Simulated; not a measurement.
# The substitutional impurity I_F in Rb2SiF6 (Fm-3m) at charge +1

Aim: the structure, spin and electronic states of I_F in Rb2SiF6 (Fm-3m) with charge +1. The model is a cell of 72 host atoms with 1 F taken out and 1 I put in.

Main program and level: unnamed code; plane-wave PAW DFT, LDA; relaxation and single points of a defect supercell at fixed charge in a uniform background.

## 1. Set-up

The cell holds 72 atoms: 16 Rb, 8 Si, 47 F and 1 I. Cell: a = 11.513 Å, b = 11.513 Å, c = 11.513 Å, α = 60.0°, β = 60.0°, γ = 60.0°. It derives from Rb2SiF6 (space group Fm-3m). Nearest the centre at fractional (0.396, 0.396, 0.604): I15 at 0.00 Å, Si66 at 1.69 Å, F44 at 2.39 Å, F22 at 2.39 Å, F52 at 2.39 Å, F36 at 2.39 Å, Rb1 at 2.90 Å, Rb29 at 2.90 Å. The cell carries charge +1.

As a file:

```xyz
72
Lattice="0.0000 8.1406 8.1406 8.1406 0.0000 8.1406 8.1406 8.1406 0.0000" Properties=species:S:1:pos:R:3 pbc="T T T"
Rb    6.1055    6.1055    6.1055
Rb    2.0352    2.0352    2.0352
Si    0.0000    0.0000    0.0000
F     4.0703    6.4512    4.0703
F     4.0703    4.0703    1.6894
F     4.0703    4.0703    6.4512
F     4.0703    1.6894    4.0703
F     6.4512    4.0703    4.0703
F     1.6894    4.0703    4.0703
Rb   10.1758   10.1758    6.1055
Rb    6.1055    6.1055    2.0352
Si    4.0703    4.0703    0.0000
F     8.1406   10.5215    4.0703
F     8.1406    8.1406    1.6894
I     8.1406    8.1406    6.4512
F     8.1406    5.7598    4.0703
F    10.5215    8.1406    4.0703
F     5.7598    8.1406    4.0703
Rb   10.1758    6.1055   10.1758
Rb    6.1055    2.0352    6.1055
Si    4.0703    0.0000    4.0703
F     8.1406    6.4512    8.1406
F     8.1406    4.0703    5.7598
F     8.1406    4.0703   10.5215
F     8.1406    1.6894    8.1406
F    10.5215    4.0703    8.1406
F     5.7598    4.0703    8.1406
Rb   14.2461   10.1758   10.1758
Rb   10.1758    6.1055    6.1055
Si    8.1406    4.0703    4.0703
F    12.2109   10.5215    8.1406
F    12.2109    8.1406    5.7598
F    12.2109    8.1406   10.5215
F    12.2109    5.7598    8.1406
F    14.5918    8.1406    8.1406
F     9.8301    8.1406    8.1406
Rb    6.1055   10.1758   10.1758
Rb    2.0352    6.1055    6.1055
Si    0.0000    4.0703    4.0703
F     4.0703   10.5215    8.1406
F     4.0703    8.1406    5.7598
F     4.0703    8.1406   10.5215
F     4.0703    5.7598    8.1406
F     6.4512    8.1406    8.1406
F     1.6894    8.1406    8.1406
Rb   10.1758   14.2461   10.1758
Rb    6.1055   10.1758    6.1055
Si    4.0703    8.1406    4.0703
F     8.1406   14.5918    8.1406
F     8.1406   12.2109    5.7598
F     8.1406   12.2109   10.5215
F     8.1406    9.8301    8.1406
F    10.5215   12.2109    8.1406
F     5.7598   12.2109    8.1406
Rb   10.1758   10.1758   14.2461
Rb    6.1055    6.1055   10.1758
Si    4.0703    4.0703    8.1406
F     8.1406   10.5215   12.2109
F     8.1406    8.1406    9.8301
F     8.1406    8.1406   14.5918
F     8.1406    5.7598   12.2109
F    10.5215    8.1406   12.2109
F     5.7598    8.1406   12.2109
Rb   14.2461   14.2461   14.2461
Rb   10.1758   10.1758   10.1758
Si    8.1406    8.1406    8.1406
F    12.2109   14.5918   12.2109
F    12.2109   12.2109    9.8301
F    12.2109   12.2109   14.5918
F    12.2109    9.8301   12.2109
F    14.5918   12.2109   12.2109
F     9.8301   12.2109   12.2109
```

Screening for the image-charge correction: ε∞ = 2.05, ε0 = 4.75, computed on the host (DFPT, LDA).

The cell's shortest repeat is 11.5 Å.

The total moment is held at 1 μB.

## 2. Relaxation, LDA

The atoms start from small random displacements, which break the site symmetry. Forces are taken at one point at (¼, ¼, ¼). The cell holds 1 electron fewer than the neutral one, with a uniform background that keeps it neutral on the whole. The electron count is odd, so at least one spin is unpaired; this run locks the moment at 1 μB.

The input, qp1_M1.relax/input.yaml:

```yaml
crystal:
  lattice:
    - [0.0, 4.07031613, 4.07031613]
    - [4.07031613, 0.0, 4.07031613]
    - [4.07031613, 4.07031613, 0.0]
  atoms:
    - { symbol: Rb, position: [0.75, 0.75, 0.75] }
    - { symbol: Rb, position: [0.25, 0.25, 0.25] }
    - { symbol: Si, position: [0.0, 0.0, 0.0] }
    - { symbol: F, position: [0.79246745, 0.20753255, 0.79246745] }
    - { symbol: F, position: [0.20753255, 0.20753255, 0.79246745] }
    - { symbol: F, position: [0.79246745, 0.79246745, 0.20753255] }
    - { symbol: F, position: [0.20753255, 0.79246745, 0.20753255] }
    - { symbol: F, position: [0.20753255, 0.79246745, 0.79246745] }
    - { symbol: F, position: [0.79246745, 0.20753255, 0.20753255] }
  supercell: [2, 2, 2]
  defects: [{ substitution: { at: 14, symbol: I } }]
total_charge: 1
basis:
  ecutwfc: 420
  xc_grid: 2
hamiltonian:
  xc: lda
kpoints:
  mp_grid: { grid: [1, 1, 1], shift: [0.25, 0.25, 0.25] }
magnetization:
  spin_polarized: true
  initial_magnetization: 1
  spin_locking: { lock_magnetization: hard }
scf:
  occupations: { method: fixed }
  max_iter: 60
output:
  forces: true
  charged_corrections: { epsilon: 2.05, static_epsilon: 4.75 }
relax:
  f_tol: 0.02
  max_steps: 80
  random_displacement: { seed: 5012 }
checkpoint:
  write: "../qp1_M1.relax.run"
  compress: false
  write_wavefunctions: true
  write_every: 100000
```

On the command line:

```bash
$ dft run input.yaml --threads 4 --pin off --max-ram 6594MiB --backend cpu --events-out ev --progress --plain --runs-dir out
```

Numbers of over 12 decimals in the logs are rounded to 6 here.

The log of the run:

```text
[... repeated set-up lines and file paths are left out, and long positions are rounded to six places ...]
Engine: dft, aarch64-unknown-linux-gnu
Pseudopotentials: kind: paw
Pseudopotential: Rb, paw, valence charge 9, recommended cutoff 420 eV (normal), Rb.paw
Pseudopotential: Si, paw, valence charge 4, recommended cutoff 420 eV (normal), Si.paw
Pseudopotential: F, paw, valence charge 7, recommended cutoff 420 eV (normal), F.paw
Pseudopotential: I, paw, valence charge 17, recommended cutoff 420 eV (normal), I.paw
Functional definition: SPW92
  exchange = slater_x
  correlation = pw_c
Crystal: 72 atoms, lattice volume = 1078.958 Å³
Basis set: ecut = 420 eV, 21187 PW (Γ), exchange–correlation on 160×160×160 points (8 copies of the dense FFT grid, shifted against one another)
Bands: 333, of which v1, the nominal top of the filled ones, is band 261 counted from 1 (260 counted from 0)
Symmetry: 1 space group operations
k-points: 1
Non-local potential: Rb, projectors of the file, l = 0: 3, l = 1: 2, l = 2: 2
Non-local potential: Si, projectors of the file, l = 0: 2, l = 1: 2, l = 2: 2
Non-local potential: F, projectors of the file, l = 0: 2, l = 1: 2, l = 2: 1
Non-local potential: I, projectors of the file, l = 0: 2, l = 1: 2, l = 2: 2, l = 3: 2
PAW form: soft (Blöchl's): semilocal exchange-correlation on the pseudo side does not see the compensation charge
PAW frozen core: Rb, regenerated for the run's functional, and the local potential with it (the file was generated under x = pbe(κ = 0.804, μ = 0.219515), c = pbe(β = 0.066725))
PAW frozen core: Si, regenerated for the run's functional, and the local potential with it (the file was generated under x = pbe(κ = 0.804, μ = 0.219515), c = pbe(β = 0.066725))
PAW frozen core: F, regenerated for the run's functional, and the local potential with it (the file was generated under x = pbe(κ = 0.804, μ = 0.219515), c = pbe(β = 0.066725))
PAW frozen core: I, regenerated for the run's functional, and the local potential with it (the file was generated under x = pbe(κ = 0.804, μ = 0.219515), c = pbe(β = 0.066725))
PAW one-centre angular grid: Rb, 110 points (default); XC on 64 Gauss nodes
PAW one-centre angular grid: Si, 110 points (default); XC on 64 Gauss nodes
PAW one-centre angular grid: F, 110 points (default); XC on 64 Gauss nodes
PAW one-centre angular grid: I, 590 points (default); XC on 64 Gauss nodes
Initial density: superposition of atomic densities (chi_scale 0.1, normalization cell, long waves kept (reshape's long-wave potential 0.31 eV rms))
Starting moments: Σ|m| = 1 μB on 72 of 72 sites
Initial wavefunctions: pseudopotential atomic-orbital guess
Functional: x = slater, c = lda
SCF iter   1: F=—  HF=-100394.780814 eV  |F-HF|=—  |Δ(HF+E_count)|=         —  Δρ=4.84e-2 (↑4.51e-2 ↓4.84e-2)  dr2=1.22e2  dr2_m=5.29e-1  M=1.000 μB ∫|m|=1.078 μB  β_m=0.30  ethr=3.10e-3  ⟨swp⟩=7.0  Hψ=2576  notcnv=0  defer=138
preconditioner: auto → Resta (q_TF=auto, 2.417 Å⁻¹)  ε∞=3.3  [insulator: Δε(μ)=0.043 eV  Ē_g=16.181 eV  n_scr=258 (ndim 8)  ℏωp=24.7 eV  f_vac=0.047  ε∞_Penn≈3.3]
spin=Collinear: Resta preconditioning applied to the charge; magnetization (m = ρ↑ − ρ↓) channel mixes plain (no charge-response kernel on spin).
SCF iter   2: F=—  HF=-100366.371500 eV  |F-HF|=—  |Δ(HF+E_count)|=    2.84e1  Δρ=2.75e-2 (↑2.26e-2 ↓2.75e-2)  dr2=4.77e1  dr2_m=4.98e-1  M=1.000 μB ∫|m|=1.092 μB  β_m=0.46  ethr=3.10e-3  ⟨swp⟩=3.0  Hψ=1178  notcnv=0  defer=140
SCF iter   3: F=—  HF=-100351.697747 eV  |F-HF|=—  |Δ(HF+E_count)|=    1.47e1  Δρ=2.11e-2 (↑1.29e-2 ↓2.11e-2)  dr2=1.21e1  dr2_m=4.67e-1  M=1.000 μB ∫|m|=1.150 μB  β_m=0.46  ethr=3.10e-3  ⟨swp⟩=3.5  Hψ=1226  notcnv=0  defer=140
SCF iter   4: F=—  HF=-100348.080640 eV  |F-HF|=—  |Δ(HF+E_count)|=    3.62e0  Δρ=9.77e-3 (↑5.86e-3 ↓9.77e-3)  dr2=2.84e0  dr2_m=2.02e-1  M=1.000 μB ∫|m|=1.129 μB  β_m=0.61  ethr=2.33e-3  ⟨swp⟩=2.5  Hψ=1170  notcnv=0  defer=141
SCF iter   5: F=—  HF=-100347.154071 eV  |F-HF|=—  |Δ(HF+E_count)|=   9.27e-1  Δρ=5.44e-3 (↑2.58e-3 ↓5.44e-3)  dr2=6.50e-1  dr2_m=5.15e-2  M=1.000 μB ∫|m|=1.094 μB  β_m=0.67  ethr=5.45e-4  ⟨swp⟩=3.5  Hψ=1065  notcnv=0  defer=141
SCF iter   6: F=—  HF=-100347.076338 eV  |F-HF|=—  |Δ(HF+E_count)|=   7.77e-2  Δρ=1.04e-2 (↑1.88e-3 ↓1.04e-2)  dr2=1.28e0  dr2_m=2.19e-1  M=1.000 μB ∫|m|=1.069 μB  β_m=0.52  ethr=1.25e-4  ⟨swp⟩=4.0  Hψ=1162  notcnv=0  defer=141
SCF iter   7: F=—  HF=-100346.996251 eV  |F-HF|=—  |Δ(HF+E_count)|=   8.01e-2  Δρ=2.85e-3 (↑9.02e-4 ↓2.85e-3)  dr2=1.27e-1  dr2_m=1.48e-2  M=1.000 μB ∫|m|=1.058 μB  β_m=0.49  ethr=1.25e-4  ⟨swp⟩=3.0  Hψ=1216  notcnv=0  defer=141
SCF iter   8: F=—  HF=-100346.980204 eV  |F-HF|=—  |Δ(HF+E_count)|=   1.60e-2  Δρ=1.98e-3 (↑3.72e-4 ↓1.98e-3)  dr2=4.88e-2  dr2_m=9.09e-3  M=1.000 μB ∫|m|=1.051 μB  β_m=0.69  ethr=2.44e-5  ⟨swp⟩=2.5  Hψ=995  notcnv=0  defer=141
SCF iter   9: F=—  HF=-100346.977273 eV  |F-HF|=—  |Δ(HF+E_count)|=   2.93e-3  Δρ=1.43e-3 (↑2.60e-4 ↓1.43e-3)  dr2=2.45e-2  dr2_m=4.46e-3  M=1.000 μB ∫|m|=1.051 μB  β_m=0.75  ethr=9.36e-6  ⟨swp⟩=3.5  Hψ=927  notcnv=0  defer=141
SCF iter  10: F=—  HF=-100346.974651 eV  |F-HF|=—  |Δ(HF+E_count)|=   2.62e-3  Δρ=6.07e-4 (↑1.46e-4 ↓6.07e-4)  dr2=4.86e-3  dr2_m=7.81e-4  M=1.000 μB ∫|m|=1.051 μB  β_m=0.59  ethr=4.71e-6  ⟨swp⟩=3.0  Hψ=1024  notcnv=0  defer=141
SCF iter  11: F=—  HF=-100346.975649 eV  |F-HF|=—  |Δ(HF+E_count)|=   9.98e-4  Δρ=2.97e-4 (↑5.78e-5 ↓2.97e-4)  dr2=1.12e-3  dr2_m=2.45e-4  M=1.000 μB ∫|m|=1.052 μB  β_m=0.80  ethr=9.33e-7  ⟨swp⟩=2.0  Hψ=1180  notcnv=0  defer=141
SCF iter  12: F=—  HF=-100346.975579 eV  |F-HF|=—  |Δ(HF+E_count)|=   7.00e-5  Δρ=5.02e-4 (↑6.94e-5 ↓5.02e-4)  dr2=2.89e-3  dr2_m=6.07e-4  M=1.000 μB ∫|m|=1.053 μB  β_m=0.61  ethr=2.14e-7  ⟨swp⟩=2.5  Hψ=1246  notcnv=0  defer=141  recentre
SCF iter  13: F=—  HF=-100346.975521 eV  |F-HF|=—  |Δ(HF+E_count)|=   5.76e-5  Δρ=1.71e-4 (↑2.65e-5 ↓1.71e-4)  dr2=3.80e-4  dr2_m=7.50e-5  M=1.000 μB ∫|m|=1.052 μB  β_m=0.54  ethr=2.14e-7  ⟨swp⟩=2.5  Hψ=1130  notcnv=0  defer=141
SCF iter  14: F=—  HF=-100346.975481 eV  |F-HF|=—  |Δ(HF+E_count)|=   4.08e-5  Δρ=5.75e-5 (↑1.12e-5 ↓5.75e-5)  dr2=4.73e-5  dr2_m=8.61e-6  M=1.000 μB ∫|m|=1.053 μB  β_m=0.54  ethr=7.29e-8  ⟨swp⟩=2.5  Hψ=980  notcnv=0  defer=141
SCF iter  15: F=—  HF=-100346.975475 eV  |F-HF|=—  |Δ(HF+E_count)|=   6.11e-6  Δρ=1.12e-5 (↑3.76e-6 ↓1.12e-5)  dr2=2.13e-6  dr2_m=2.74e-7  M=1.000 μB ∫|m|=1.053 μB  β_m=0.77  ethr=1.92e-9  ⟨swp⟩=3.0  Hψ=2624  notcnv=0
[...]
relax step   6: F+E_penalty+E_count = -100363.93605716 eV  Δ(F+E_penalty+E_count) = -2.030e-1 eV  max|allowed force component| = 7.536e-1 eV/Å  Δτ_max = 0.2000 Å  (8 SCF iters, dr2 threshold 1.00e-4 eV, accepted)
relax step   7: F+E_penalty+E_count = -100364.03658332 eV  Δ(F+E_penalty+E_count) = -1.005e-1 eV  max|allowed force component| = 3.813e-1 eV/Å  Δτ_max = 0.1980 Å  (6 SCF iters, dr2 threshold 8.96e-5 eV, accepted)
relax step   8: F+E_penalty+E_count = -100364.09647593 eV  Δ(F+E_penalty+E_count) = -5.989e-2 eV  max|allowed force component| = 2.294e-1 eV/Å  Δτ_max = 0.1391 Å  (6 SCF iters, dr2 threshold 3.72e-5 eV, accepted)
relax step   9: F+E_penalty+E_count = -100364.09261218 eV  Δ(F+E_penalty+E_count) = +3.864e-3 eV  max|allowed force component| = 3.103e-1 eV/Å  Δτ_max = 0.0973 Å  (7 SCF iters, dr2 threshold 1.35e-5 eV, rejected (line search))
relax step  10: F+E_penalty+E_count = -100364.11482002 eV  Δ(F+E_penalty+E_count) = -1.834e-2 eV  max|allowed force component| = 5.701e-2 eV/Å  Δτ_max = 0.0465 Å  (8 SCF iters, accepted)
relax step  11: F+E_penalty+E_count = -100364.11579023 eV  Δ(F+E_penalty+E_count) = -9.702e-4 eV  max|allowed force component| = 8.379e-2 eV/Å  Δτ_max = 0.0244 Å  (8 SCF iters, accepted)
relax step  12: F+E_penalty+E_count = -100364.11633918 eV  Δ(F+E_penalty+E_count) = -5.489e-4 eV  max|allowed force component| = 5.946e-2 eV/Å  Δτ_max = 0.0181 Å  (6 SCF iters, dr2 threshold 4.39e-7 eV, accepted)
relax step  13: F+E_penalty+E_count = -100364.11692980 eV  Δ(F+E_penalty+E_count) = -5.906e-4 eV  max|allowed force component| = 2.333e-2 eV/Å  Δτ_max = 0.0100 Å  (5 SCF iters, dr2 threshold 1.78e-6 eV, accepted)
SCF iter   1: F=—  HF=-100364.115305 eV  |F-HF|=—  |Δ(HF+E_count)|=         —  Δρ=1.53e-4 (↑1.51e-4 ↓1.53e-4)  dr2=3.79e-4  dr2_m=5.20e-6  M=1.000 μB ∫|m|=1.054 μB  β_m=0.30  ethr=1.56e-6  ⟨swp⟩=5.0  Hψ=1381  notcnv=0  defer=141
SCF iter   2: F=—  HF=-100364.115245 eV  |F-HF|=—  |Δ(HF+E_count)|=   5.99e-5  Δρ=1.04e-4 (↑1.04e-4 ↓1.04e-4)  dr2=1.65e-4  dr2_m=2.33e-6  M=1.000 μB ∫|m|=1.054 μB  β_m=0.58  ethr=7.27e-8  ⟨swp⟩=1.0  Hψ=696  notcnv=0  defer=141
SCF iter   3: F=—  HF=-100364.115213 eV  |F-HF|=—  |Δ(HF+E_count)|=   3.19e-5  Δρ=1.51e-5 (↑1.48e-5 ↓1.51e-5)  dr2=4.31e-6  dr2_m=6.08e-8  M=1.000 μB ∫|m|=1.054 μB  β_m=0.63  ethr=3.17e-8  ⟨swp⟩=2.0  Hψ=993  notcnv=0  defer=140
SCF iter   4: F=—  HF=-100364.116984 eV  |F-HF|=—  |Δ(HF+E_count)|=   1.77e-3  Δρ=5.62e-6 (↑5.62e-6 ↓5.58e-6)  dr2=8.25e-7  dr2_m=3.93e-9  M=1.000 μB ∫|m|=1.054 μB  β_m=0.65  ethr=8.28e-10  ⟨swp⟩=2.0  Hψ=1043  notcnv=0  defer=140
SCF iter   5: F=-100364.116984 eV  HF=-100364.116984 eV  |F-HF|=2.60e-8  |Δ(HF+E_count)|=   1.85e-7  Δρ=1.34e-6 (↑1.32e-6 ↓1.34e-6)  dr2=6.44e-8  dr2_m=1.28e-10  M=1.000 μB ∫|m|=1.054 μB  ethr=1.92e-11  ⟨swp⟩=2.0  Hψ=2238  notcnv=0
SCF 14 converged in 5 iterations: F = -100364.116984 eV  dr2 = 6.44e-8
relax step  14: F+E_penalty+E_count = -100364.11698380 eV  Δ(F+E_penalty+E_count) = -5.400e-5 eV  max|allowed force component| = 1.407e-2 eV/Å  Δτ_max = 0.0046 Å  (5 SCF iters, accepted)
NSCF: frozen V_eff on 1 k-points
the band table was solved once a step of the walk had ended and its energy, with any forces and stress, was formed, with the checks that follow a solve (3159 applications of the Hamiltonian). They found nothing against the state; [...]
SCF converged after 5 iterations
Magnetization: 1.0000 μB (261.0000 up, 260.0000 down)
Absolute magnetization: 1.0512 μB (∫|ρ↑−ρ↓|, with the PAW one-centre terms)
Spin contamination: 0.0011 ħ² per cell (⟨S²⟩ above its minimum at these occupations)
Per-site moments (μB) at R_I (Å): [(0.00515699, 1.083929), (1.2489823331933818e-5, 1.152134), (-1.146430022774861e-5, 0.696539), [... 69 left out ...]
Free energy (F): -100364.116984 eV
Harris-Foulkes:  -100364.116984 eV  (|F-HF|=2.60e-8)
Internal energy: -100364.116984 eV  (E = F + TS)
E sigma→0 (E₀):  -100364.116984 eV
Fermi energy:    3.596469 (↑ 3.362296, ↓ 3.596469) eV
--- Per-component energies (eV) ---
  E_band       = -3315.536933
  E_kinetic    = 13393.190817
  E_local      = -41610.402476  (includes V_loc(G=0)·N_el)
  E_nonlocal   = 6493.925545
  E_hartree    = 15067.256437
  E_xc         = -6331.849478
  E_vxc        = -7481.302909  (∫ρ·V_xc dr)
  E_paw        = -57752.026673  (= ΣΔE_a)
  E_vpaw       = -4245.557987  (= ΣTr[D̂ρ^β])
  E_aug_tail   = 0.094969  (compensation charges beyond the density's cutoff)
  E_ewald      = -29635.424964
  E_core_change = 11.118839  (= ΣΔE_core)
  E_smearing   = -0.000000  (= −TS)
  E_closure    = -0.000000  (closes the sum)
  E_deformation_potential = 13.364148  (in the stress; not in F)
  Σ components = -100364.116984   (vs F -100364.116984, Δ=0.00e0)
--- Forces (eV/Å), atoms counted from 1 ---
  atom   1  Rb    -0.00247691    -0.00399511     0.00201906
  atom   2  Rb     0.00197113     0.00224439    -0.00204863
  [... 7 atoms left out ...]
  atom  10  Rb    -0.00043692     0.00053497     0.00164931
  [... 4 atoms left out ...]
  atom  15  I      0.00718079    -0.00053913     0.00695212
  [... 6 atoms left out ...]
  atom  22  F     -0.00090846     0.00174218     0.00302675
  [... 6 atoms left out ...]
  atom  29  Rb    -0.00094277     0.00136501     0.00128844
  [... 6 atoms left out ...]
  atom  36  F      0.00027566    -0.00012086     0.00207662
  [... 7 atoms left out ...]
  atom  44  F      0.00176061     0.00015612     0.00066642
  [... 2 atoms left out ...]
  atom  47  Rb    -0.00282323     0.00510848     0.00288773
  [... 4 atoms left out ...]
  atom  52  F     -0.00077847    -0.00061830     0.00288927
  [... 13 atoms left out ...]
  atom  66  Si     0.00338460    -0.00166991    -0.00731934
  [... 6 atoms left out ...]
  max |Σ_I F_I| component: 1.77e-5 eV/Å
--- Charged-cell corrections in eV (Makov–Payne, q = +1.000 e, ε = 4.750) ---
  F (periodic)     = -100364.116984  (uncorrected; the corrections below are reported, never added to it)
  E_corr1          = +0.426841  (monopole, q²α_M/2εL)
  F Makov-Payne    = -100363.690143  (F + E_corr1; no measured alignment; for a localised charge, not one spread in a band: unchecked)
  no potential alignment in this run, which stands beside a crystal: run the host's input off dft write-host-input, and read the two finished runs by dft place-levels (neither reads a slab, a wire or a sheet, whose cell leaves a vacuum)
--- Band table (eV) ---
  k-point 0 ↑: bands = ["-40.3491", "-40.2634", "-40.2073", "-39.8890", [... 325 left out ...] "14.5292", "14.5697", "14.6004", "14.6105"]
  k-point 0 ↓: bands = ["-40.1658", "-40.1156", "-40.0599", "-39.8460", [... 325 left out ...] "14.5391", "14.5788", "14.6087", "14.6210"]
--- Relaxed structure (14 steps of the walk, 13 accepted, 0 SCFs on fresh bases) ---
  F+E_penalty+E_count = -100364.11698380 eV   max|allowed force component| = 1.407e-2 eV/Å
  atoms:
    - { symbol: Rb, position: [0.363350, 0.382038, 0.352067] }
    - { symbol: Rb, position: [0.130570, 0.124526, 0.124973] }
    [... 7 atoms left out ...]
    - { symbol: Rb, position: [0.381879, 0.363746, 0.902785] }
    [... 4 atoms left out ...]
    - { symbol: I, position: [0.314430, 0.314911, 0.685316] }
    [... 6 atoms left out ...]
    - { symbol: F, position: [0.384173, 0.587229, 0.413104] }
    [... 6 atoms left out ...]
    - { symbol: Rb, position: [0.097107, 0.648615, 0.617954] }
    [... 6 atoms left out ...]
    - { symbol: F, position: [0.381379, 0.583580, 0.618502] }
    [... 7 atoms left out ...]
    - { symbol: F, position: [0.583097, 0.381757, 0.416724] }
    [... 2 atoms left out ...]
    - { symbol: Rb, position: [0.648057, 0.097788, 0.636189] }
    [... 4 atoms left out ...]
    - { symbol: F, position: [0.586768, 0.384583, 0.615667] }
    [... 13 atoms left out ...]
    - { symbol: Si, position: [0.494983, 0.495419, 0.504871] }
    [... 6 atoms left out ...]
```

Elapsed: 10 min, on 4 threads of Arm Neoverse V2, shared host; peak memory 3.8 GiB.

Relaxation path:

```csv
step,energy less that of the first step (eV),largest force component (eV/Å)
1,0.0000,50.4266
2,-9.9050,16.7271
3,-14.8125,6.3513
4,-16.2880,2.9442
5,-16.7576,1.1696
6,-16.9606,0.7536
7,-17.0611,0.3813
8,-17.1210,0.2294
9,-17.1171,0.3103
10,-17.1393,0.0570
11,-17.1403,0.0838
12,-17.1409,0.0595
13,-17.1415,0.0233
14,-17.1415,0.0141
```

Relaxation step 9 was tried and not accepted.

The atoms that moved most (Å, from the sites as typed, ahead of the random displacement, the mean shift of all atoms taken out):

```csv
atom,dx,dy,dz,length
I15,0.000,-0.002,-1.322,1.322
Rb29,0.133,-0.284,-0.029,0.315
Rb10,0.132,0.282,-0.030,0.313
Rb1,-0.132,-0.281,-0.032,0.312
Rb47,-0.133,0.279,-0.028,0.310
F51,0.001,-0.304,-0.037,0.306
F24,-0.001,0.300,-0.034,0.302
F44,0.047,-0.001,-0.281,0.284
```

The largest force component ends at 0.0141 eV/Å, within the tolerance of 0.02 eV/Å. The energy fell by 17.14 eV, counted from the randomly displaced start.

Neighbours of I15 at the end:

```csv
atom,distance (Å)
F17,2.613
F18,2.613
F13,2.885
F16,2.885
Si66,2.939
F44,3.187
F36,3.188
F22,3.236
F52,3.236
```

Among the bonds that opened: F22–I15 2.39 to 3.24 Å; F52–I15 2.39 to 3.24 Å; Si66–I15 1.69 to 2.94 Å.

[end of part 1 of 3]

[Logs are printed without paths, hosts, clocks, repeated set-up lines and the standing remarks that a program may print on its own settings, such as how far it seeks lower states.]

[Hosts, paths, dates, database ids (printed as entryN), source tags and the programs' standing remarks are cut or masked in the printed files.]

[A defect's name tells the site on which it was built; relaxed atoms can leave that site.]

[For some hosts the program warned that the k-mesh of the response run may be too coarse for force constants and the static dielectric constant; such warnings are not shown here.]
